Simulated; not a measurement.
# AgI: photoexcited carriers and the lattice, part 2 of 3

Wanted: the softening of AgI under strong photoexcitation. The cell was relaxed beforehand at this level; its volume lies 5.7 % under that of the starting entry.

DFT LDA, scalar-relativistic, plane waves, PAW.

So far. Step 3 (Self-consistent run, excited electrons 0 e/cell): At this level the gap is 1.06 eV on the k-mesh of the self-consistent run, which can miss the band edges. The relaxed cell has a = 6.348 Å (conventional setting).

The database entry behind the starting cell differs from later determinations by our own check (about 0.3 % short), so it need not match the best structure at ambient conditions.

## 4. Phonons, excited electrons 0 e/cell

Small displacements give forces, and their differences give the force constants; the supercell sets the range that they can have.

File input.yaml:

```yaml
crystal:
  lattice:
    - [0.0, 3.1740116317, 3.1740116317]
    - [3.1740116317, 0.0, 3.1740116317]
    - [3.1740116317, 3.1740116317, 0.0]
  atoms:
    - { symbol: Ag, position: [0.0, 0.0, 0.0] }
    - { symbol: I, position: [0.75, 0.75, 0.75] }
kpoints:
  mp_grid: { grid: [10, 10, 10] }
hamiltonian:
  xc: lda
scf:
  occupations: { method: fermi_dirac, width: 0.026 }
  n_extra_bands: 8
output:
  eigenvalues: true
phonons:
  method: fd
  supercell: [2, 2, 2]
  temperatures: { t_max: 1000, t_step: 50 }
  qpath:
    path:
      - [[0.0, 0.0, 0.0], [-0.5, -0.5, 0.0], [-0.375, -0.375, 0.25]]
      - [[-0.375, 0.0, 0.375], [0.0, 0.0, 0.0], [0.0, 0.0, 0.5], [-0.5, -0.25, 0.25], [-0.5, -0.5, 0.0]]
    npoints: 10
```

The run is started by

```
dft run input.yaml --threads 4 --pin off --max-ram 8192MiB --backend cpu --events-out ev --progress --plain --runs-dir out
```

Numbers of over 12 decimals in the logs are rounded to 6 here.

The program printed:

```text
Warning: phonons: the dynamical matrix that this run interpolates holds no multipole term above the dipole-dipole one, and a site of this crystal is no centre of inversion, so its interpolated transverse optical and acoustic branches and sound speeds can stay off near Gamma, and the density of states and the thermodynamics with them. What a run solves at a wave vector of phonons.qpoints, Gamma apart, where the deck admits one, is free of this, and under fd what a larger phonons.supercell samples
[...]
Crystal: 16 atoms, lattice volume = 511.618 Å³
Basis set: ecut = 420 eV, 9841 PW (Γ)
Bands: 208, of which v1, the nominal top of the filled ones, is band 144 counted from 1 (143 counted from 0)
Symmetry: 192 space group operations
k-points: 10 of 125 (time reversal used)
[...]
SCF iter   1: F=—  HF=-118514.473407 eV  |F-HF|=—  |Δ(HF+E_count)|=         —  Δρ=1.19e-8  dr2=2.73e-13  ethr=1.00e-12  ⟨swp⟩=3.0  Hψ=4907  notcnv=0
[...]
SCF iter   2: F=-118514.473407 eV  HF=-118514.473407 eV  |F-HF|=2.91e-11  |Δ(HF+E_count)|=    0.00e0  Δρ=6.52e-9  dr2=1.06e-13  ethr=1.00e-12  ⟨swp⟩=2.0  Hψ=3497  notcnv=0
SCF 1 converged in 2 iterations: F = -118514.473407 eV  dr2 = 1.06e-13
[...]
Crystal: 2 atoms, lattice volume = 63.952 Å³
Basis set: ecut = 420 eV, 1243 PW (Γ), exchange–correlation on 64×64×64 points (8 copies of the dense FFT grid, shifted against one another)
Bands: 26, of which v1, the nominal top of the filled ones, is band 18 counted from 1 (17 counted from 0)
Symmetry: 24 space group operations
k-points: 47 of 1000 (time reversal used)
[...]
SCF iter   3: F=-14814.309176 eV  HF=-14814.309176 eV  |F-HF|=2.00e-11  |Δ(HF+E_count)|=  1.33e-10  Δρ=4.55e-7  dr2=5.86e-11  ethr=1.17e-12  ⟨swp⟩=1.0  Hψ=2925  notcnv=0
SCF 2 converged in 3 iterations: F = -14814.309176 eV  dr2 = 5.86e-11
[...]
k-points: 171 of 1000 (irreducible under 4 space group operations, time reversal used)
[...]
SCF iter   5: F=-14814.309176 eV  HF=-14814.309176 eV  |F-HF|=4.00e-11  |Δ(HF+E_count)|=  6.18e-11  Δρ=2.51e-7  dr2=5.05e-11  ethr=1.00e-12  ⟨swp⟩=8.2  Hψ=24638  notcnv=0
SCF 3 converged in 5 iterations: F = -14814.309176 eV  dr2 = 5.05e-11
NSCF: frozen V_eff on 2 k-points
DFPT response loops at Γ: preconditioner auto → none (the input reference at scf.mixing.eps_inf says where Resta's filter doesn't serve); β = 0.50; Broyden in place of MSR1
── the response to a field inside a basis, on 10×10×10 k-points: an SCF that follows is theirs, and a resumed run solves both again ──
Bands: 19, of which v1, the nominal top of the filled ones, is band 18 counted from 1 (17 counted from 0)
k-points: 110 of 1000 (irreducible under 6 space group operations, time reversal used)
[...]
Eigensolver: Dense (110 Hₖ)
SCF iter   1: F=—  HF=-14814.306090 eV  |F-HF|=—  |Δ(HF+E_count)|=         —  Δρ=1.43e-4  dr2=1.88e-6  ethr=1.00e-1
[...]
SCF iter   4: F=-14814.306090 eV  HF=-14814.306090 eV  |F-HF|=4.99e-9  |Δ(HF+E_count)|=   3.35e-8  Δρ=4.85e-6  dr2=8.66e-9  ethr=6.28e-10
SCF 1 converged in 4 iterations: F = -14814.306090 eV  dr2 = 8.66e-9
[...]
Symmetry: 4 space group operations
k-points: 27 of 125 (time reversal used)
[...]
SCF iter   8: F=-118514.473397 eV  HF=-118514.473397 eV  |F-HF|=2.91e-11  |Δ(HF+E_count)|=    0.00e0  Δρ=1.96e-8  dr2=1.98e-12  ethr=1.00e-12  ⟨swp⟩=5.0  Hψ=19116  notcnv=0
SCF 2 converged in 8 iterations: F = -118514.473397 eV  dr2 = 1.98e-12
[...]
SCF iter   8: F=-118514.473391 eV  HF=-118514.473391 eV  |F-HF|=1.46e-11  |Δ(HF+E_count)|=  2.91e-11  Δρ=2.61e-8  dr2=3.16e-12  ethr=1.00e-12  ⟨swp⟩=5.1  Hψ=19281  notcnv=0
SCF 3 converged in 8 iterations: F = -118514.473391 eV  dr2 = 3.16e-12
SCF converged after 2 iterations
Free energy (F): -118514.473407 eV
[...]
Internal energy: -118514.473407 eV  (E = F + TS)
E sigma→0 (E₀):  -118514.473407 eV
Fermi energy:    8.083384 eV
[...]
--- Band table (eV; the first three rows and the last of 10) ---
  k-point 0: bands = [... 140 lower, 6.7029, 7.5374, 7.5374, 7.5374, 8.5952, 10.0503, 10.0503, 10.0503, ... 60 higher]
  k-point 1: bands = [... 140 lower, 6.7812, 6.9525, 7.4526, 7.4526, 9.1174, 10.0609, 10.4233, 10.4233, ... 60 higher]
  k-point 2: bands = [... 140 lower, 6.9846, 6.9846, 7.2389, 7.2389, 9.7517, 10.0302, 11.0582, 11.0582, ... 60 higher]
  k-point 9: bands = [... 140 lower, 6.5549, 6.7909, 6.7909, 7.0240, 10.4830, 10.8907, 10.8907, 11.2407, ... 60 higher]
--- Phonons: 2 displaced members + reference (amplitude 0.0025 Å, Σ member SCF iterations 16) ---
  symmetry images taken by loose's conditions (phonons.symmetry_images: auto; settled by the asymmetry read); asymmetry of the core-correction force 1.3e-8 eV/Å at the most on a site, 1.6e-7 eV/Å summed over every site of the supercell
  ASR residual: 1.407e-4 → 0.000e0 eV/Å²; symmetrization residual: 1.879e-5 eV/Å²
  largest component of a force at the reference: 4.1e-17 eV/Å
  ASR residual per site (eV/Å²): 1.41e-4 2.23e-6
  Γ frequencies (cm⁻¹): 0.00 0.00 0.00 117.69 117.69 117.69
  Unit cell's response to a homogeneous field: 3 representative field directions (Σ response iterations 18)
  ε∞ (high-frequency dielectric tensor):
        5.930553     0.000000    -0.000000
        0.000000     5.930553     0.000000
       -0.000000     0.000000     5.930553
  ε⁰ (static dielectric tensor): not given — the deck does not say what the cell's rigid motions are, and on a molecule in a box or a wire the rigid rotations would enter the sum over the modes at Γ. For a crystal or a slab, whose only rigid motions are the translations, set phonons.rigid_motions: translations.
  Born effective charges Z* (e; rows j = field, columns β = displacement):
    site 0:
         1.18083    0.00000   -0.00000
        -0.00000    1.18083    0.00000
         0.00000    0.00000    1.18083
    site 1:
        -1.18083   -0.00000    0.00000
         0.00000   -1.18083   -0.00000
        -0.00000   -0.00000   -1.18083
  Z* charge neutrality: 4.021e-4 e pre-enforcement
  solved inside a basis spanned on the 10×10×10 k-mesh, on 10×10×10 k-points, its susceptibility summed on 14×14×14: ε∞ is read to err by 1.6e-2, Z* by 2.0e-2 e; Z* is corrected for what the basis lacks
  optical modes at Γ without the LO–TO term, one row a degenerate level:
      ω (cm⁻¹)  modes    IR ((D/Å)²/amu)
        117.69      3             1.6551
  optical modes at Γ + LO–TO along q̂ = [1.0000, 0.0000, 0.0000]:
      ω (cm⁻¹)  modes    IR ((D/Å)²/amu)
        117.69      2             1.1034
        130.20      1             0.5517
  optical modes at Γ + LO–TO along q̂ = [0.0000, 1.0000, 0.0000]:
      ω (cm⁻¹)  modes    IR ((D/Å)²/amu)
        117.69      2             1.1034
        130.20      1             0.5517
  optical modes at Γ + LO–TO along q̂ = [0.0000, 0.0000, 1.0000]:
      ω (cm⁻¹)  modes    IR ((D/Å)²/amu)
        117.69      2             1.1034
        130.20      1             0.5517
  density of states and harmonic sums: on the 18×18×18 q-mesh, interpolated from the force constants of a 2×2×2 supercell (with the dipole–dipole term)
  largest difference from the sums on the solved wave vectors: F 8.03e-2 eV, S 1.13e-4 and C_V 3.23e-5 eV/K
  zero-point energy: 0.032204 eV/cell   skipped modes (ω ≤ 0): 3   left out of the sums: 8.57e-5 of the cell's modes: C_V's classical limit lies that fraction below 3 k_B per atom; for a crystal, a wire or a layer, F and S can be off by more, and a phonons.interpolated_qmesh denser along its periods is the remedy for the sampling
```

Wall time 4.2 min (4 threads of Arm Neoverse V1, shared host); peak memory 3.8 GiB.

Numbers from this step:

```
free energy               : -118514.4734 eV
supercell atoms           : 16
Γ frequencies             : 0, 0, 0, 117.7, 117.7, 117.7 cm⁻¹ (negative: imaginary), no LO-TO term
ε static absent           : rigid_motions_undeclared
lowest on path            : 0 cm⁻¹
zero point energy         : 0.03220 eV/cell
point group               : -43m
unstable on mesh          : no
share imaginary           : 0
highest frequency         : 139.1 cm⁻¹
mean frequency            : 86.6 cm⁻¹
phonon gap                : 98.7, 114.1 cm⁻¹, widest gap in the spectrum
Debye temperature moment2 : 182 K, from the second moment of the spectrum
log mean frequency        : 69.9 cm⁻¹
```

LO-TO term included. The phonon branches at the labelled points (cm⁻¹):

```
    point  branch 1  branch 2  branch 3  branch 4  branch 5  branch 6
        Γ         0         0         0       118       118       130
  halfway        19        19        66       126       126       128
        X        27        27        99       121       134       134
  halfway        26        34        97       119       133       136
        U        26        44        92       117       132       139
jump to K        26        44        92       117       132       139
  halfway        17        34        63       123       127       130
        Γ         0         0         0       118       118       130
  halfway        15        15        60       122       122       131
        L        20        20        84       126       126       133
  halfway        25        41        85       120       129       137
        W        38        40        92       114       135       138
  halfway        33        33        96       117       135       136
        X        27        27        99       121       134       134
```

The phonon branches as a text plot (rows in cm⁻¹):

```
    136 |           ***********                  ****************
    130 |***********    *****  ******************    ****
    125 |    ********        *******         ********
    119 |****        ********    ************        ****    ****
    113 |                                                ****
    107 |
    101 |            **                                        **
     96 |           *  ***                                  ***
     90 |         **      **                            ****
     84 |        *          *                   ********
     78 |       *            **                *
     72 |                      *              *
     67 |      *                             *
     61 |                       *           *
     55 |    **                  *
     49 |                  **              *
     43 |   *            **  **   **                  ****
     38 |               *      *          *          *   *****
     32 |              *        *   *               *   *    **
     26 |  *     ************    *       *         * ***       **
     20 |      **            ***  **          *******
     14 | * ***                 **  **  *  ***
      9 |  *                      ****   **
      3 |**                          ****
         Γ           X  U|K            Γ         L        W     X
```

Tetrahedra on 18 18 18, mean over bins of 2 cm⁻¹. Table of phonon density of states by wavenumber; read off at these points:

```
wavenumber (cm⁻¹)  phonon density of states (1/cm⁻¹/cell)
              1.0                                  8.0e-5
              5.0                                 0.00174
              9.0                                 0.00652
             13.0                                  0.0162
             15.0                                  0.0238
             19.0                                  0.0552
             23.0                                   0.102
             25.0                                   0.105
             27.0                                  0.0973
             31.0                                  0.0558
             35.0                                  0.0452
             39.0                                  0.0460
             43.0                                  0.0581
             45.0                                  0.0381
             49.0                                 0.00348
             53.0                                 0.00441
             57.0                                 0.00563
             61.0                                 0.00725
             65.0                                 0.00926
             69.0                                  0.0123
             71.0                                  0.0141
             75.0                                  0.0195
             79.0                                  0.0292
             83.0                                  0.0639
             87.0                                  0.0367
             91.0                                  0.0319
             95.0                                  0.0149
             97.0                                 0.00892
            101.0                                       0
            105.0                                       0
            109.0                                       0
            113.0                                  2.3e-4
            117.0                                  0.0536
            121.0                                   0.124
            123.0                                   0.178
            125.0                                   0.158
            127.0                                   0.115
            131.0                                   0.162
            135.0                                   0.117
            137.0                                   0.134
            139.0                                  0.0540
```

On this path the spectrum ends at 139 cm⁻¹ (between K and Γ). No branch goes imaginary on this path.

## 5. Self-consistent run, excited carriers

input.yaml, the sections that differ from step 4:

```yaml
scf:
  occupations: { method: fermi_dirac, width: 0.026, conduction_electrons: 0.02 }
  n_extra_bands: 8
output:
  forces: true
  stress: true
  eigenvalues: true
  populations: true
# crystal, kpoints, hamiltonian: as in step 4
# phonons: removed
```

The program printed:

```text
[...]
Crystal: 2 atoms, lattice volume = 63.952 Å³
Basis set: ecut = 420 eV, 1243 PW (Γ)
Bands: 27, of which v1, the nominal top of the filled ones, is band 18 counted from 1 (17 counted from 0)
Symmetry: 24 space group operations
[...]
k-points: 47 of 1000 (time reversal used)
[...]
k-point 2: bands = [... 14 lower, 4.0904, 6.0352, 7.2268, 7.2268, 9.7463, 12.8586, 13.4685, 13.4685, ... 5 higher]
  k-point 46: bands = [... 14 lower, 4.3518, 4.4393, 5.0821, 5.6458, 12.1704, 12.1746, 14.1989, 14.5562, ... 5 higher]
--- Löwdin populations: 2 sites ---
  site symbol       q [e]
     0     Ag     18.5515
     1      I     17.2895
  spilling = 0.004416 (of n_electrons = 36.000000)
[key lines of the parts left out:]
SCF converged after 8 iterations
Free energy (F): -14814.277792 eV
Fermi energy:    8.359334 (holes 7.455271, electrons 9.263397) eV
P = ⅓ Tr σ = 0.0309 GPa (0.309 kbar)
```

Elapsed: 3 s, on 4 threads; peak memory 0.4 GiB; 11 s of CPU time.

## 6. Phonons, excited electrons 0.02 e/cell

input.yaml, the sections that differ from step 5:

```yaml
output:
  eigenvalues: true
phonons:
  method: fd
  supercell: [2, 2, 2]
  temperatures: { t_max: 1000, t_step: 50 }
  qpath:
    path:
      - [[0.0, 0.0, 0.0], [-0.5, -0.5, 0.0], [-0.375, -0.375, 0.25]]
      - [[-0.375, 0.0, 0.375], [0.0, 0.0, 0.0], [0.0, 0.0, 0.5], [-0.5, -0.25, 0.25], [-0.5, -0.5, 0.0]]
    npoints: 10
# crystal, kpoints, hamiltonian, scf: as in step 5
```

The program printed:

```text
[...]
Crystal: 2 atoms, lattice volume = 63.952 Å³
Basis set: ecut = 420 eV, 1243 PW (Γ)
Bands: 27, of which v1, the nominal top of the filled ones, is band 18 counted from 1 (17 counted from 0)
Symmetry: 24 space group operations
k-points: 47 of 1000 (time reversal used)
[...]
k-point 9: bands = [... 14 lower, -46.7852, -46.7852, -46.7852, -46.7852, -46.7852, -46.7852, -46.7851, -46.7851, ... 194 higher]
[...]
ASR residual: 1.976e-4 → 0.000e0 eV/Å²; symmetrization residual: 3.862e-5 eV/Å²
  largest component of a force at the reference: 2.7e-17 eV/Å
  ASR residual per site (eV/Å²): 1.98e-4 1.93e-4
  Γ frequencies (cm⁻¹): 0.00 0.00 0.00 118.00 118.00 118.00
[...]
[key lines of the parts left out:]
SCF converged after 2 iterations
Free energy (F): -118514.222339 eV
Fermi energy:    8.359357 (holes 7.455304, electrons 9.263410) eV
```

Run time: 3.6 min. Hardware: 4 threads; peak memory 3.8 GiB.

No LO-TO term. Phonon branches along the path, in cm⁻¹:

```
    point  branch 1  branch 2  branch 3  branch 4  branch 5  branch 6
        Γ         0         0         0       118       118       118
  halfway        21        21        68       121       126       126
        X        28        28       100       121       134       134
  halfway        27        34        98       119       134       136
        U        26        44        93       117       132       139
jump to K        26        44        93       117       132       139
  halfway        16        32        66       123       123       130
        Γ         0         0         0       118       118       118
  halfway        15        15        60       122       122       126
        L        21        21        84       126       126       133
  halfway        26        41        86       120       130       138
        W        39        40        94       114       136       138
  halfway        33        34        97       117       135       136
        X        28        28       100       121       134       134
```

The phonon branches as a text plot (rows in cm⁻¹):

```
    137 |            **********                    **************
    131 |       *****  ******  **             *****  ****
    125 |    ***             *******       **********
    119 |**********************  ***********         ****     ***
    113 |                                                *****
    108 |
    102 |            **                                        **
     96 |         ***  ****                               *****
     90 |                  *                           ***
     84 |        *          *                   *******
     78 |       *            **                *
     73 |                      *              *
     67 |      *                *            *
     61 |                                   *
     55 |    **                  *
     49 |                  **              *
     44 |   *            **  **   **                  ****
     38 |               *      *          *          *   *****
     32 |  *           *        *   *               *   *     *
     26 |       ************     *       *         * ***       **
     20 |    ***            ****  **          *******
     15 | * *                   **   *  *  ***
      9 |  *                      ***    **
      3 |**                          ****
         Γ           X  U|K            Γ         L        W     X
```

On this path the spectrum ends at 140 cm⁻¹ (between K and Γ). No branch goes imaginary on this path.

## 7. Self-consistent run, excited carriers

input.yaml, the sections that differ from step 6:

```yaml
scf:
  occupations: { method: fermi_dirac, width: 0.026, conduction_electrons: 0.08 }
  n_extra_bands: 8
output:
  forces: true
  stress: true
  eigenvalues: true
  populations: true
# crystal, kpoints, hamiltonian: as in step 6
# phonons: removed
```

The program printed:

```text
[...]
Crystal: 2 atoms, lattice volume = 63.952 Å³
Basis set: ecut = 420 eV, 1243 PW (Γ)
Bands: 27, of which v1, the nominal top of the filled ones, is band 18 counted from 1 (17 counted from 0)
Symmetry: 24 space group operations
[...]
k-points: 47 of 1000 (time reversal used)
[...]
k-point 2: bands = [... 14 lower, 4.0457, 6.0004, 7.1924, 7.1924, 9.7313, 12.8445, 13.4557, 13.4557, ... 5 higher]
  k-point 46: bands = [... 14 lower, 4.3101, 4.3919, 5.0561, 5.6115, 12.1553, 12.1569, 14.1876, 14.5430, ... 5 higher]
--- Löwdin populations: 2 sites ---
  site symbol       q [e]
     0     Ag     18.5724
     1      I     17.2686
  spilling = 0.004417 (of n_electrons = 36.000000)
[key lines of the parts left out:]
SCF converged after 7 iterations
Free energy (F): -14814.141298 eV
Fermi energy:    8.557226 (holes 7.257907, electrons 9.856544) eV
P = ⅓ Tr σ = 0.1947 GPa (1.947 kbar)
```

It took 3.1 s on 4 threads; peak memory 0.4 GiB; 12 s of CPU time.

(Part 2 of 3 ends here.)

[Launcher and loader lines and one remark on files are left out of these logs.]

[Logs are printed without paths, hosts, clocks, repeated set-up lines and the standing remarks that a program may print on its own settings, such as how far it seeks lower states.]

[Hosts, paths, dates, database ids (printed as entryN), source tags and the programs' standing remarks are cut or masked in the printed files.]
